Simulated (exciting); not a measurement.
# O K-edge absorption of ThSO, all-electron BSE, part 3 of 3

Wanted: the near-edge spectrum and the bound core excitons at the O K edge of ThSO.

exciting sodium; X-ray absorption, core-level Bethe-Salpeter equation, exchange and statically screened direct term, Tamm-Dancoff, all-electron LAPW+lo LDA.

So far. Step 6 (Exchange alone): Maxima (height): 3.3 eV (0.54), 6.7 eV (0.88), 12.0 eV (0.37), 16.0 eV (0.34) and 19.9 eV (0.32). The spectrum differs from the independent-particle run by 3 % r.m.s. Step 8 (Local-field cutoff): Wall time by task: xsgeneigvec 12 s, screen 71 s, scrcoulint 98 s, exccoulint 2 min, bse 7.5 s.

## (9) Coarser mesh

Changed against the first singlet run: k mesh from 3×3×2 to 2×2×1.

Input file input.xml:

```
<input>
  <title>ThSO</title>
  <structure speciespath="." autormt="false" epslat="1.0e-5">
    <crystal>
      <basevect>7.4889846305 0.0000000000 0.0000000000</basevect>
      <basevect>0.0000000000 7.4889846305 0.0000000000</basevect>
      <basevect>0.0000000000 0.0000000000 12.7480924344</basevect>
    </crystal>
    <species speciesfile="Th.xml" rmt="2.464">
      <atom coord="0.5000000000 0.0000000000 0.8000000000"/>
      <atom coord="0.0000000000 0.5000000000 0.2000000000"/>
    </species>
    <species speciesfile="S.xml" rmt="2.300">
      <atom coord="0.5000000000 0.0000000000 0.3530000000"/>
      <atom coord="0.0000000000 0.5000000000 0.6470000000"/>
    </species>
    <species speciesfile="O.xml" rmt="1.930">
      <atom coord="0.5000000000 0.5000000000 0.0000000000"/>
      <atom coord="0.0000000000 0.0000000000 0.0000000000"/>
    </species>
  </structure>
  <groundstate do="skip" xctype="LDA_PW" ngridk="4 4 2" rgkmax="7" gmaxvr="14" nempty="8" swidth="0.001" maxscl="100" epsengy="1e-5"/>
  <xs xstype="BSE" ngridk="2 2 1" ngridq="2 2 1" vkloff="0.097 0.273 0.493" rgkmax="7" nempty="64" gqmax="3" lmaxapwwf="5" lmaxemat="2" broad="0.01654" tevout="true">
    <energywindow intv="18.026 19.643" points="439"/>
    <screening screentype="full" nempty="91"/>
    <BSE xas="true" xasspecies="3" xasatom="1" xasedge="K" bsetype="singlet" nstlxas="1 60"/>
    <qpointset>
      <qpoint>0 0 0</qpoint>
    </qpointset>
    <plan>
      <doonly task="xsgeneigvec"/>
      <doonly task="writepmatxs"/>
      <doonly task="scrgeneigvec"/>
      <doonly task="scrwritepmat"/>
      <doonly task="screen"/>
      <doonly task="scrcoulint"/>
      <doonly task="exccoulint"/>
    </plan>
  </xs>
</input>
```

Input file input.xml for the last start (plan only):

```
  <plan>
    <doonly task="bse"/>
  </plan>
```

Started as:

```bash
$ OMP_NUM_THREADS=1 mpirun -n 4 exciting
$ OMP_NUM_THREADS=4 exciting
```

Numbers of over 12 decimals in the logs are rounded to 6 here.

Output:

```text
| EXCITING SODIUM started for task xsgeneigvec ( 301)                          =
One-shot GS runs for BSE calculations
One-shot GS runs for k+qmt/2 grids
Info(xsgeneigvec): Generating eigenvectors for Q-point      1
Info(xsgeneigvec): Generation of eigenvectors finished
| EXCITING SODIUM started for task writepmatxs ( 320)                          =
Info(writepmatxs): Momentum matrix elements finished
| EXCITING SODIUM started for task scrgeneigvec ( 401)                         =
One-shot GS runs for BSE calculations
One-shot GS runs for k+qmt/2 grids
[...]
Info(setup_bse_block): Setting up RR part of hamiltonian
Info(setup_bse_block): Singlet spin state
Info(bse): Diagonalizing RR Hamiltonian (TDA)
Info(bse): Invoking Lapack routine ZHEEVR
       480 eigen solutions found in the interval:
         i1=       1 i2=     480
Info(bse): Writing excition energies and oscillator strengths to text file.
Info(makespectrum_dist): Making spectrum using formula for coupling with time reversed AR basis.
Info(makespectrum_dist): Using formalism for vanishing momentum transfer.
Info(writederived): Writing quantities derived from the macroscopic dielectric function.
Info(bselauncher): Spectrum finished for iqmt=  1
Info(bselauncher): All done for BSE type singlet
```

Elapsed: 2 min, on 4 MPI ranks of Arm Neoverse V2, shared host.

Wall time by task: xsgeneigvec 6.6 s, writepmatxs 4.5 s, scrgeneigvec 3.6 s, scrwritepmat 4.3 s, screen 13 s, scrcoulint 12 s, exccoulint 72 s, bse 1.4 s.

These settings are cheaper. Against the singlet run the r.m.s. difference is 16 %. The highest maximum lies at 4.8 eV (0.96), against 4.8 eV (1.00). The first bright state moves from 0.07 to 0.31 eV. The lowest bare transition of this run lies at 1.06 eV, against 0.42. A coarse mesh samples few band energies, and it inflates the long-range part of the attraction.

```tsv
E (eV)	first run	this run
-3.0	0.02	0.02
-2.0	0.04	0.04
-1.0	0.07	0.07
0.0	0.18	0.21
1.0	0.70	0.61
2.0	0.92	0.81
3.0	0.57	0.47
4.0	0.88	0.76
5.0	0.96	0.93
6.0	0.56	0.67
7.0	0.34	0.33
8.0	0.30	0.35
9.0	0.27	0.42
10.0	0.26	0.30
11.0	0.28	0.32
12.0	0.24	0.16
13.0	0.21	0.11
14.0	0.19	0.15
15.0	0.23	0.16
16.0	0.19	0.16
17.0	0.15	0.14
18.0	0.15	0.24
19.0	0.24	0.24
20.0	0.17	0.20
21.0	0.13	0.10
22.0	0.10	0.11
23.0	0.08	0.12
24.0	0.08	0.10
```

## (10) From independent particles to the full kernel

```tsv
level	curve passes 0.15 (eV)	highest maximum (eV)	its height
IP	1.5	6.6	0.88
RPA	1.5	6.7	0.88
singlet	-0.1	4.8	1.00
```

```tsv
E (eV)	IP	RPA	singlet
-3.0	0.01	0.01	0.02
-2.0	0.02	0.02	0.04
-1.0	0.02	0.02	0.07
0.0	0.04	0.04	0.18
1.0	0.09	0.09	0.70
2.0	0.27	0.25	0.92
3.0	0.52	0.49	0.57
4.0	0.39	0.38	0.88
5.0	0.57	0.55	0.96
6.0	0.84	0.82	0.56
7.0	0.80	0.82	0.34
8.0	0.49	0.50	0.30
9.0	0.42	0.43	0.27
10.0	0.32	0.32	0.26
11.0	0.31	0.31	0.28
12.0	0.36	0.37	0.24
13.0	0.29	0.30	0.21
14.0	0.28	0.29	0.19
15.0	0.24	0.25	0.23
16.0	0.33	0.33	0.19
17.0	0.21	0.22	0.15
18.0	0.18	0.19	0.15
19.0	0.24	0.24	0.24
20.0	0.31	0.32	0.17
21.0	0.23	0.23	0.13
22.0	0.17	0.17	0.10
23.0	0.13	0.13	0.08
24.0	0.11	0.12	0.08
```

## (11) Results

| Item | Value |
| --- | --- |
| absorber and edge | O K, atom 5 |
| surroundings | 4 Th at 2.40 Å (tetrahedral, site symmetry -4m2) |
| first bright state | 0.07 eV from the Kohn–Sham onset, on this mesh |
| highest maximum | 4.8 eV |
| cost of the BSE run | 9.1 min on 4 MPI ranks of Arm Neoverse V2, shared host; the last task ran on as many threads |

**Reading.** Is a core exciton bound? Undecided on this mesh: the first bright state (over 5 % of the brightest) lies at 0.07 eV from the Kohn–Sham onset and at -0.35 eV from the lowest bare transition of its own mesh; weaker or dark states reach down to -0.04 eV. Changing the half width (eV) from 0.45 to 1.35 alters the spectrum by 25 % r.m.s. Exchange alone changes the independent-particle spectrum by 3 % r.m.s. With 18 k points the binding energies are rough, and fine structure above the first lines is partly noise of the mesh. The kernel cutoff is low for a compact core orbital, so the effect of exchange is a lower bound. The zero comes from the unshifted 4×4×2 ground-state mesh; it is exact only where the band minimum lies on that mesh. The Kohn–Sham onset, 503 eV, is no photon energy: the scale needs a rigid shift. No quasiparticle correction widens the gap or stretches the bands. Vibrations and energy-dependent lifetimes are left out. The structure is a published determination, not relaxed.

[Banner, clock and machine lines of the logs are left out without a mark of their own.]

[Logs are printed without paths, hosts, clocks, repeated set-up lines and the standing remarks that a program may print on its own settings, such as how far it seeks lower states.]

[Hosts, paths, dates, database ids (printed as entryN), source tags and the programs' standing remarks are cut or masked in the printed files.]
